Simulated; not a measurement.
## GaN: second-harmonic generation and kin

Aim: the second-order susceptibility of GaN, which has no centre of inversion. The cell comes from an older database entry, whose edges can differ from later determinations, mostly by under a per cent.

Calculated with an electronic-structure code; DFT, PBE, plane-wave PAW, default files, scalar-relativistic, independent-particle optical response without local fields.

Report form: the programs' logs are mostly left out.

The database entry behind the starting cell differs from later determinations by our own check (about 0.3 % short, ideal inner coordinate), so it need not match the best structure at ambient conditions.

### Step 1. The structure

Symmetry: P6_3mc, No. 186, hexagonal system. Conventional cell: a = 3.180 Å, b = 3.180 Å, c = 5.166 Å, α = 90.00°, β = 90.00°, γ = 120.00°. Nearest to Ga lie 4 N at 1.94 to 1.95 Å. Nearest to N lie 4 Ga at 1.94 to 1.95 Å. Farther neighbours and most contacts between anions are not listed.

### Step 2. Ground state and bands

First the ground state: is it a metal or has it a gap?

This step: DFT, PBE, plane-wave PAW, default files, scalar-relativistic, ground state.

The input, input.yaml:

```yaml
crystal:
  lattice:
    - [3.18, 0.0, 0.0]
    - [-1.59, 2.753960784, 0.0]
    - [0.0, 0.0, 5.166]
  atoms:
    - { symbol: Ga, position: [0.6666666667, 0.3333333333, 0.5] }
    - { symbol: Ga, position: [0.3333333333, 0.6666666667, 0.0] }
    - { symbol: "N", position: [0.6666666667, 0.3333333333, 0.875] }
    - { symbol: "N", position: [0.3333333333, 0.6666666667, 0.375] }
kpoints:
  mp_grid: { grid: [8, 8, 5] }
  band_path:
    path:
      - [[0.0, 0.0, 0.0], [0.5, 0.0, 0.0], [0.33333333, 0.33333333, 0.0], [0.0, 0.0, 0.0], [0.0, 0.0, 0.5], [0.5, 0.0, 0.5], [0.33333333, 0.33333333, 0.5], [0.0, 0.0, 0.5]]
      - [[0.5, 0.0, 0.5], [0.5, 0.0, 0.0]]
      - [[0.33333333, 0.33333333, 0.0], [0.33333333, 0.33333333, 0.5]]
    npoints: 7
scf:
  occupations: { method: fermi_dirac, width: 0.05 }
  n_extra_bands: 8
hamiltonian:
  xc: pbe
  pseudopotentials: { kind: paw }
output:
  forces: true
  stress: true
  populations: true
  write_bands: true
  write_density: true
  write_potential: true
  elf: true
  volumetric_format: npy
```

Started as:

```sh
> dft run input.yaml --threads 4 --pin off --max-ram 8192MiB --backend cpu --events-out ev --progress --plain --runs-dir out
```

It took 1.6 s on 4 threads of Arm Neoverse V2, shared host; peak memory 0.36 GiB.

This step gave:

* free energy: -8335.7960 eV
* Fermi energy: 10.86 eV
* gap by band count: 1.964 eV
* electrons: 36
* symmetry operations: 12
* pressure: 7.291 GPa
* gap on the k-mesh: 1.964 eV
* volume: 45.24 Å³
* gap on the path: 1.964 eV
* least direct gap on the path: 1.964 eV

There is a gap, 1.96 eV on the path. The cell is left with a pressure of 7.3 GPa and forces up to 0.14 eV/Å, as it stands unrelaxed at this level.

### Step 3. Spectrum

The spectrum is a sum over vertical transitions between filled and empty bands at the fixed density, so many empty bands are needed.

This step: DFT, PBE, plane-wave PAW, default files, scalar-relativistic, independent-particle optical response without local fields.

input.yaml, the sections that differ from step 2:

```yaml
kpoints:
  mp_grid: { grid: [8, 8, 5] }
scf:
  occupations: { method: fixed }
output:
  optics:
    e_range: [0, 20]
    de: 0.05
    sigma: 0.1
    nscf_kmesh: { grid: [12, 12, 6] }
    bands: { spectra_wanted_up_to: 20 }
# crystal, hamiltonian: as in step 2
```

Run time: 35 s. Hardware: 4 threads; peak memory 0.97 GiB.

This step gave:

* electronic dielectric constant ε∞, mean over x, y and z (by symmetry where fewer were run): 5.919
* absorption onset, first axis (α over 10⁴ cm⁻¹, or the direct gap if that lies higher): 1.985 eV
* main peak of Im epsilon, first axis: 7.874 eV
* photocurrent from vertical transitions in a film 500 nm thick on a perfect mirror (two passes), AM1.5G, no front reflection, all carriers collected: 14.52 mA/cm²
* least direct gap on the mesh: 1.964 eV
* bands summed: 44
* spectra valid up to: 32.26 eV
* program's estimate of the k-sum error in Im epsilon: 0.04 %
* electrons in the f-sum: 16.00

The Im ε has structure finer than the step of the table below, so its rows give means over 1 eV, whole bins alone (the curve runs from 0 to 20 eV). Peaks (eV: height): E ∥ x or y 6.6: 8.33, 7.8: 9.03, 9.1: 7.44, 11.0: 7.56; E ∥ z 5.8: 9.70, 7.8: 8.80, 9.8: 6.80, 10.8: 11.1, 11.5: 9.20.

Table of Im ε by photon energy; means over each step:

```tsv
photon energy (eV)	E ∥ x or y	E ∥ z
1	0	0
2	0.425	0.388
3	1.27	1.38
4	1.53	1.74
5	2.46	2.42
6	6.14	7.96
7	6.85	7.15
8	7.67	6.69
9	6.16	4.11
10	5.10	4.92
11	6.53	8.55
12	5.14	5.01
13	2.38	1.99
14	1.81	1.66
15	1.23	1.52
16	0.854	0.935
17	0.821	0.653
18	0.702	0.638
19	0.631	0.591
```

### Step 4. Second-order susceptibility

The static χ(2) follows from first-order wave functions by the 2n+1 theorem, local fields included.

This step: DFT, PBE, plane-wave PAW, default files, scalar-relativistic, static second-order response by perturbation theory.

input.yaml, as its differences from that of step 3:

```diff
@@ -17,8 +17,3 @@
   pseudopotentials: { kind: paw }
-output:
-  optics:
-    e_range: [0, 20]
-    de: 0.05
-    sigma: 0.1
-    nscf_kmesh: { grid: [12, 12, 6] }
-    bands: { spectra_wanted_up_to: 20 }
+dielectric:
+  raman: true
```

It took 4.7 min on 4 threads; peak memory 2.2 GiB; 19 min of CPU time.

This step gave:

* largest chi(2) component at low energy: 6.538 pm/V

Static second-order susceptibility; symmetry ties some of these components together. Chi2, by row:

```tsv
component	χ(2) (pm/V)	d (pm/V)
xxz	-3.94	-1.97
yyz	-3.94	-1.97
zzz	6.54	3.27
```

### Step 5. What came out

| Property | Result |
| --- | --- |
| gap on the path | 1.96 eV |
| least direct gap on the path | 1.96 eV |
| electronic dielectric constant ε∞, mean over x, y and z (by symmetry where fewer were run) (independent particles) | 5.92 |
| absorption onset, first axis (α over 10⁴ cm⁻¹, or the direct gap if that lies higher) | 1.98 eV |
| main peak of Im epsilon, first axis | 7.87 eV |
| photocurrent from vertical transitions in a film 500 nm thick on a perfect mirror (two passes), AM1.5G, no front reflection, all carriers collected | 14.5 mA/cm² |
| largest chi(2) component at low energy (second-order susceptibility) | 6.54 pm/V |

**Reading.** The largest component at low energy is 6.54 pm/V. In the base spectrum excitons and phonon-assisted transitions are missing, and so are local fields; PBE gaps are as a rule too small, which pulls the onset down and ε∞ up. In the base run ε includes the program's bounded estimate of what the bands above those summed add.

[Logs are printed without paths, hosts, clocks, repeated set-up lines and the standing remarks that a program may print on its own settings, such as how far it seeks lower states.]

[Hosts, paths, dates, database ids (printed as entryN), source tags and the programs' standing remarks are cut or masked in the printed files.]
